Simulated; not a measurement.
Some values are withheld and marked by numbers in brackets.

BaTiO3 (P4mm): phonons and vibrational spectra. Symmetry: P4mm, No. 99, tetragonal system. Conventional cell: a = 3.927 Å, b = 3.927 Å, c = 3.975 Å, α = 90.00°, β = 90.00°, γ = 90.00°. Ba has 12 O at 2.75 to 2.83 Å nearest. Nearest to Ti lie 6 O at 1.86 to 2.12 Å. Nearest to O lie 2 Ti at 1.86 to 2.12 Å and 4 Ba at 2.78 Å. Nearest to O lie 2 Ti at 1.97 Å and 4 Ba at 2.75 to 2.83 Å. Farther neighbours and most contacts between anions are not listed. The calculation used DFT LDA, scalar-relativistic, plane waves, PAW; PAW set soft_1, with cutoff 420 eV, 8×8×8 k-mesh, fixed occupations, PAW set soft 1 in one of its runs. The space group (within 0.01 Å) is P4mm. The volume per atom is 12.3 Å³. The gap on the k-mesh is 1.85 eV. The highest optical mode at the zone centre (no LO-TO term) is 509 cm⁻¹, the top of the zone-centre spectrum with the field is [1] and the lowest optical zone-centre mode is -94.9 cm⁻¹. The mean high-frequency dielectric constant is 6.38. The largest Born charge (third of the trace) is 6.85 e. For “imaginary modes at Γ (the only wavevector solved)” the answer is yes. It took 1 run, 5.4 min in all on 4 threads of Arm Neoverse V1, shared host (the runs of this entry). The database entry behind the starting cell differs from later determinations by our own check (c/a about 0.6 % short). Spin-orbit coupling is left out, which can matter for the heavy elements here. The PAW files were made for PBE and serve the other functionals too. Averaged over orientations, the strongest Raman line at 532 nm and 300 K is at 261 cm⁻¹, among the modes without the field; their longitudinal partners can be Raman active too. The tensors are the static, non-resonant ones, while 532 nm light (2.33 eV) lies above the computed gap. These are harmonic frequencies at zero temperature: anharmonic shifts, linewidths and thermal expansion are left out.

**Question.** What are the withheld values?

[1] top of the zone-centre spectrum with the field (BaTiO3 (P4mm)): 712 cm⁻¹. With the macroscopic field of the longitudinal modes the top of the zone-centre spectrum lies at 712 cm⁻¹, against 509 cm⁻¹ without it.

[Hosts, paths, dates, database ids (printed as entryN), source tags and the programs' standing remarks are cut or masked in the printed files.]
